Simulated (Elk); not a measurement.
# GaAs: what the settings do to the optical spectrum, part 2 of 3

How far do the settings move the optical read-outs of GaAs?

Elk 11.2.3 (patched build); DFT, PBE, all-electron APW+lo, Dirac cores, scalar-relativistic bands, independent-particle optical response without local fields.

So far. Step 7 (Scissors of 1 eV): ε∞ goes from 19.0 to 12.8, at about the same cost with the bands' step included (this step alone took 1.6 s, against 1.6 s).

## 8. Scissors of 1.5 eV

File elk.in:

```
tasks
  121

optcomp
  1 1

xctype
  20

nempty
  12

lorbcnd
  .true.

rgkmax
  7.0

swidth
  0.0055124

wplot
  400 100 0
  0.0 0.51449

scissor
  0.055124

sppath
  './'

avec
  0.000000000000 5.341972295398 5.341972295398
  5.341972295398 0.000000000000 5.341972295398
  5.341972295398 5.341972295398 0.000000000000

atoms
  2
  'As.in'
  1
  0.750000000000 0.750000000000 0.750000000000   0.000 0.000 0.000
  'Ga.in'
  1
  0.000000000000 0.000000000000 0.000000000000   0.000 0.000 0.000

ngridk
  11 11 11
```

Run with:

```
$ OMP_NUM_THREADS=4 elk
```

Output:

```text
┌─────────────────────────────────┐
│ Elk code version 11.2.3 started │
└─────────────────────────────────┘

Info(readinput): the functional depends on the density's gradient
 muffin-tin radial points multiplied by    2.00000
 (not where nrmtscf is given)

┌────────────────────┐
│ Current task : 121 │
└────────────────────┘
Info(checkmt): changed muffin-tin radius of species 1 (As) from   2.4000 to   2.2881
Info(checkmt): changed muffin-tin radius of species 2 (Ga) from   2.4000 to   2.2881

Info(findsymcrys): atomic basis shift (lattice) :
  0.2500000000      0.2500000000      0.2500000000
See GEOMETRY.OUT for new atomic positions

Info(dielectric):
 dielectric tensor written to EPSILON_ij.OUT
 optical conductivity written to SIGMA_ij.OUT
 for components
  i = 1, j = 1

┌──────────────────┐
│ Elk code stopped │
└──────────────────┘
```

Run time: 1.6 s. Hardware: 4 threads of Arm Neoverse V2, shared host; peak memory 0.04 GiB; 6.5 s of CPU time.

Numbers from this step:

```
electronic dielectric constant ε∞, mean over x, y and z (by symmetry where fewer were run) : 11.37
main peak of Im epsilon, first axis                                                        : 5.605 eV
```

The Im ε has structure finer than the step of the table below, so its rows give means over 0.25 eV, whole bins alone (the curve runs from 0 to 14.0 eV). Peaks (eV: height): base run 0.525: 9.57, 2.135: 17.4, 4.095: 27.9, 4.900: 19.3; scissors of 1.5 eV 2.030: 9.86, 3.640: 17.5, 5.600: 28.0, 6.405: 19.3.

The runs together. Im ε against photon energy; means over each step:

```
photon energy (eV)  base run  scissors of 1.5 eV
              0.25      2.34              0.0555
              0.50      7.89               0.118
              0.75      3.49               0.196
              1.00      1.61               0.311
              1.25      2.15               0.514
              1.50      5.26               0.992
              1.75      5.25                2.87
              2.00      11.8                8.22
              2.25      13.0                3.75
              2.50      9.64                1.80
              2.75      11.0                2.30
              3.00      12.0                5.39
              3.25      11.6                5.35
              3.50      11.4                11.9
              3.75      16.9                13.0
              4.00      25.3                9.71
              4.25      22.6                11.0
              4.50      12.5                12.1
              4.75      15.8                11.7
              5.00      17.8                11.5
              5.25      11.3                16.9
              5.50      9.28                25.3
              5.75      9.05                22.6
              6.00      6.26                12.6
              6.25      6.02                15.8
              6.50      5.77                17.8
              6.75      5.63                11.3
              7.00      4.95                9.30
              7.25      3.38                9.07
              7.50      2.93                6.28
              7.75      2.60                6.04
              8.00      2.79                5.78
              8.25      2.32                5.64
              8.50      2.04                4.96
              8.75      2.33                3.39
              9.00      1.94                2.94
              9.25      1.93                2.62
              9.50      1.78                2.80
              9.75      1.33                2.33
             10.00      1.22                2.05
             10.25      1.11                2.34
             10.50      1.06                1.95
             10.75      1.13                1.93
             11.00     0.969                1.79
             11.25     0.782                1.34
             11.50     0.749                1.23
             11.75     0.680                1.12
             12.00     0.597                1.07
             12.25     0.570                1.14
             12.50     0.560               0.974
             12.75     0.486               0.788
             13.00     0.494               0.754
             13.25     0.471               0.685
             13.50     0.416               0.602
             13.75     0.410               0.574
```

ε∞ goes from 19.0 to 11.4, at about the same cost with the bands' step included (this step alone took 1.6 s, against 1.6 s).

## 9. Scissors of 2 eV

elk.in: that of step 8 with these lines changed.

```diff
@@ -26,3 +26,3 @@
 scissor
-  0.055124
+  0.073499
```

Run with:

```
$ OMP_NUM_THREADS=4 elk
```

Output:

```text
┌─────────────────────────────────┐
│ Elk code version 11.2.3 started │
└─────────────────────────────────┘

Info(readinput): the functional depends on the density's gradient
 muffin-tin radial points multiplied by    2.00000
 (not where nrmtscf is given)

┌────────────────────┐
│ Current task : 121 │
└────────────────────┘
Info(checkmt): changed muffin-tin radius of species 1 (As) from   2.4000 to   2.2881
Info(checkmt): changed muffin-tin radius of species 2 (Ga) from   2.4000 to   2.2881

Info(findsymcrys): atomic basis shift (lattice) :
  0.2500000000      0.2500000000      0.2500000000
See GEOMETRY.OUT for new atomic positions

Info(dielectric):
 dielectric tensor written to EPSILON_ij.OUT
 optical conductivity written to SIGMA_ij.OUT
 for components
  i = 1, j = 1

┌──────────────────┐
│ Elk code stopped │
└──────────────────┘
```

The job ended after 1.6 s (4 threads; peak memory 0.04 GiB; 6.5 s of CPU time).

This step gave:

```
electronic dielectric constant ε∞, mean over x, y and z (by symmetry where fewer were run) : 10.30
main peak of Im epsilon, first axis                                                        : 6.105 eV
```

The Im ε has structure finer than the step of the table below, so its rows give means over 0.5 eV, whole bins alone (the curve runs from 0 to 14.0 eV). Peaks (eV: height): base run 0.52: 9.57, 2.13: 17.4, 4.09: 27.9, 4.90: 19.3; scissors of 2 eV 2.52: 9.94, 4.13: 17.5, 6.09: 28.0, 6.93: 19.3.

The runs together. The Im ε by photon energy; means over each step:

```
photon energy (eV)  base run  scissors of 2 eV
               0.5      5.91            0.0718
               1.0      1.85             0.168
               1.5      4.55             0.355
               2.0      11.1              1.16
               2.5      10.1              6.29
               3.0      11.9              2.06
               3.5      12.3              4.69
               4.0      23.8              11.2
               4.5      14.5              10.2
               5.0      16.4              11.9
               5.5      9.59              12.3
               6.0      6.69              23.8
               6.5      5.83              14.6
               7.0      4.79              16.4
               7.5      2.88              9.61
               8.0      2.68              6.71
               8.5      2.15              5.84
               9.0      2.03              4.80
               9.5      1.73              2.89
              10.0      1.21              2.70
              10.5      1.08              2.16
              11.0     0.962              2.04
              11.5     0.736              1.74
              12.0     0.603              1.22
              12.5     0.550              1.09
              13.0     0.487             0.969
              13.5     0.423             0.742
```

ε∞ goes from 19.0 to 10.3, at about the same cost with the bands' step included (this step alone took 1.6 s, against 1.6 s).

## 10. Scissors of 3 eV

elk.in: that of step 9 with these lines changed.

```diff
@@ -26,3 +26,3 @@
 scissor
-  0.073499
+  0.110248
```

Run with:

```
$ OMP_NUM_THREADS=4 elk
```

Output:

```text
┌─────────────────────────────────┐
│ Elk code version 11.2.3 started │
└─────────────────────────────────┘

Info(readinput): the functional depends on the density's gradient
 muffin-tin radial points multiplied by    2.00000
 (not where nrmtscf is given)

┌────────────────────┐
│ Current task : 121 │
└────────────────────┘
Info(checkmt): changed muffin-tin radius of species 1 (As) from   2.4000 to   2.2881
Info(checkmt): changed muffin-tin radius of species 2 (Ga) from   2.4000 to   2.2881

Info(findsymcrys): atomic basis shift (lattice) :
  0.2500000000      0.2500000000      0.2500000000
See GEOMETRY.OUT for new atomic positions

Info(dielectric):
 dielectric tensor written to EPSILON_ij.OUT
 optical conductivity written to SIGMA_ij.OUT
 for components
  i = 1, j = 1

┌──────────────────┐
│ Elk code stopped │
└──────────────────┘
```

Run time: 1.6 s. Hardware: 4 threads; peak memory 0.04 GiB.

Read-outs, printed or worked out from the files:

* electronic dielectric constant ε∞, mean over x, y and z (by symmetry where fewer were run): 8.772
* main peak of Im epsilon, first axis: 7.105 eV

The Im ε has structure finer than the step of the table below, so its rows give means over 0.5 eV, whole bins alone (the curve runs from 0 to 14.0 eV). Peaks (eV: height): base run 0.52: 9.57, 2.13: 17.4, 4.09: 27.9, 4.90: 19.3; scissors of 3 eV 3.54: 9.84, 5.14: 17.4, 7.10: 28.0, 7.91: 19.3.

The runs together. Table of Im ε by photon energy; means over each step:

| photon energy (eV) | base run | scissors of 3 eV |
| --- | --- | --- |
| 0.5 | 5.91 | 0.0346 |
| 1.0 | 1.85 | 0.0743 |
| 1.5 | 4.55 | 0.127 |
| 2.0 | 11.1 | 0.210 |
| 2.5 | 10.1 | 0.389 |
| 3.0 | 11.9 | 1.18 |
| 3.5 | 12.3 | 6.31 |
| 4.0 | 23.8 | 2.08 |
| 4.5 | 14.5 | 4.70 |
| 5.0 | 16.4 | 11.2 |
| 5.5 | 9.59 | 10.2 |
| 6.0 | 6.69 | 11.9 |
| 6.5 | 5.83 | 12.3 |
| 7.0 | 4.79 | 23.9 |
| 7.5 | 2.88 | 14.6 |
| 8.0 | 2.68 | 16.4 |
| 8.5 | 2.15 | 9.63 |
| 9.0 | 2.03 | 6.71 |
| 9.5 | 1.73 | 5.85 |
| 10.0 | 1.21 | 4.81 |
| 10.5 | 1.08 | 2.90 |
| 11.0 | 0.962 | 2.70 |
| 11.5 | 0.736 | 2.17 |
| 12.0 | 0.603 | 2.04 |
| 12.5 | 0.550 | 1.74 |
| 13.0 | 0.487 | 1.22 |
| 13.5 | 0.423 | 1.09 |

ε∞ goes from 19.0 to 8.77, at about the same cost with the bands' step included (this step alone took 1.6 s, against 1.6 s).

## 11. RPA with local fields

Local fields let the induced charge screen the field inside the cell, which as a rule lowers ε, most along directions where the density is uneven.

This step: DFT, PBE, all-electron APW+lo, Dirac cores, scalar-relativistic bands, RPA, optical limit (Elk 11.2.3 (patched build)).

elk.in: that of step 10 with these lines changed.

```diff
@@ -1,3 +1,9 @@
 tasks
-  121
+  320
+
+fxctype
+  1
+
+gmaxrf
+  2.0
 
@@ -25,5 +31,2 @@
 
-scissor
-  0.110248
-
 sppath
```

Run with:

```
$ OMP_NUM_THREADS=4 elk
```

Output:

```text
┌─────────────────────────────────┐
│ Elk code version 11.2.3 started │
└─────────────────────────────────┘

Info(readinput): the functional depends on the density's gradient
 muffin-tin radial points multiplied by    2.00000
 (not where nrmtscf is given)

┌────────────────────┐
│ Current task : 320 │
└────────────────────┘
Info(checkmt): changed muffin-tin radius of species 1 (As) from   2.4000 to   2.2881
Info(checkmt): changed muffin-tin radius of species 2 (Ga) from   2.4000 to   2.2881

Info(findsymcrys): atomic basis shift (lattice) :
  0.2500000000      0.2500000000      0.2500000000
See GEOMETRY.OUT for new atomic positions

Info(tddftlr):
 Dielectric tensor written to EPSILON_TDDFT_ij.OUT
 Inverse written to EPSINV_TDDFT_ij.OUT
 Macroscopic part written to EPSM_TDDFT_ij.OUT
 for components
  i = 1, j = 1

 Faraday angle parameters Δδ and Δβ written to FARADAY.OUT
 MOKE Kerr angle written to KERR_TDDFT.OUT
 Magnetic linear dichroism (MLD) spectrum written to MLD.OUT

 Note that the q-vector is zero and therefore the head of the
 tensor is a 3 × 3 matrix and the wings are 3 × ngrf matrices

┌──────────────────┐
│ Elk code stopped │
└──────────────────┘
```

The job ended after 5.3 min (4 threads; peak memory 0.1 GiB; 19 min of CPU time).

Read-outs, printed or worked out from the files:

* electronic dielectric constant ε∞, mean over x, y and z (by symmetry where fewer were run): 17.70

The runs together. Im ε against photon energy; read off at these points:

```
photon energy (eV)  base run  RPA with local fields
              0.00         0                      -
              0.50      9.35                   9.30
              1.00      1.54                   1.48
              1.50      5.73                   5.41
              2.00      11.6                   10.5
              2.13      17.3                   16.2
              2.50      9.73                   8.92
              3.00      12.2                   10.8
              3.50      11.1                   9.31
              4.00      25.8                   20.2
              4.10      27.9                   23.1
              4.16      27.3                   23.7
              4.50      11.9                   10.5
              4.90      19.3                   16.1
              5.00      18.4                   17.0
              5.50      9.03                   8.06
              6.00      6.14                   5.83
              6.50      5.72                   5.18
              7.00      5.07                   5.38
              7.50      2.97                   3.07
              8.00      2.85                   2.68
              8.50      1.99                   1.81
              9.00      1.90                   1.88
              9.50      1.81                   1.96
             10.00      1.21                   1.28
             10.50      1.05                   1.06
             11.00     0.976                   1.10
             11.50     0.757                  0.852
             12.00     0.595                  0.687
             12.50     0.563                  0.609
             13.00     0.499                  0.500
             13.50     0.413                  0.437
```

ε∞ goes from 19.0 to 17.7, at 16 times the base run's time with the bands' step included (this step alone took 5.3 min, against 1.6 s).

## 12. RPA with local fields with scissors of 0.5 eV

The induced potential is part of this response.

elk.in: that of step 11 with these lines changed.

```diff
@@ -31,2 +31,5 @@
 
+scissor
+  0.018375
+
 sppath
```

Run with:

```
$ OMP_NUM_THREADS=4 elk
```

Output:

```text
┌─────────────────────────────────┐
│ Elk code version 11.2.3 started │
└─────────────────────────────────┘

Info(readinput): the functional depends on the density's gradient
 muffin-tin radial points multiplied by    2.00000
 (not where nrmtscf is given)

┌────────────────────┐
│ Current task : 320 │
└────────────────────┘
Info(checkmt): changed muffin-tin radius of species 1 (As) from   2.4000 to   2.2881
Info(checkmt): changed muffin-tin radius of species 2 (Ga) from   2.4000 to   2.2881

Info(findsymcrys): atomic basis shift (lattice) :
  0.2500000000      0.2500000000      0.2500000000
See GEOMETRY.OUT for new atomic positions

Info(tddftlr):
 Dielectric tensor written to EPSILON_TDDFT_ij.OUT
 Inverse written to EPSINV_TDDFT_ij.OUT
 Macroscopic part written to EPSM_TDDFT_ij.OUT
 for components
  i = 1, j = 1

 Faraday angle parameters Δδ and Δβ written to FARADAY.OUT
 MOKE Kerr angle written to KERR_TDDFT.OUT
 Magnetic linear dichroism (MLD) spectrum written to MLD.OUT

 Note that the q-vector is zero and therefore the head of the
 tensor is a 3 × 3 matrix and the wings are 3 × ngrf matrices

┌──────────────────┐
│ Elk code stopped │
└──────────────────┘
```

The job ended after 5.3 min (4 threads; peak memory 0.09 GiB; 19 min of CPU time).

Numbers from this step:

* electronic dielectric constant ε∞, mean over x, y and z (by symmetry where fewer were run): 13.87

The runs together. The Im ε by photon energy; read off at these points:

```
photon energy (eV)  base run  RPA with local fields with scissors of 0.5 eV
              0.00         0                                              -
              0.50      9.35                                          0.772
              1.00      1.54                                           9.52
              1.50      5.73                                           1.59
              2.00      11.6                                           5.48
              2.13      17.3                                           5.49
              2.50      9.73                                           10.6
              3.00      12.2                                           8.98
              3.50      11.1                                           10.9
              4.00      25.8                                           9.37
              4.10      27.9                                           10.7
              4.50      11.9                                           20.3
              4.66      13.3                                           23.8
              4.90      19.3                                           13.0
              5.00      18.4                                           10.5
              5.50      9.03                                           17.1
              6.00      6.14                                           8.12
              6.50      5.72                                           5.87
              7.00      5.07                                           5.21
              7.50      2.97                                           5.41
              8.00      2.85                                           3.10
              8.50      1.99                                           2.70
              9.00      1.90                                           1.83
              9.50      1.81                                           1.90
             10.00      1.21                                           1.99
             10.50      1.05                                           1.29
             11.00     0.976                                           1.08
             11.50     0.757                                           1.11
             12.00     0.595                                          0.863
             12.50     0.563                                          0.696
             13.00     0.499                                          0.617
             13.50     0.413                                          0.507
```

ε∞ goes from 19.0 to 13.9, at 16 times the base run's time with the bands' step included (this step alone took 5.3 min, against 1.6 s). Kernel and scissors change together here, so their effects are mixed.

(Continued in part 3 of 3.)

[Machine, clock and banner lines and Python warnings are left out of the logs.]

[Logs are printed without paths, hosts, clocks, repeated set-up lines and the standing remarks that a program may print on its own settings, such as how far it seeks lower states.]

[Hosts, paths, dates, database ids (printed as entryN), source tags and the programs' standing remarks are cut or masked in the printed files.]
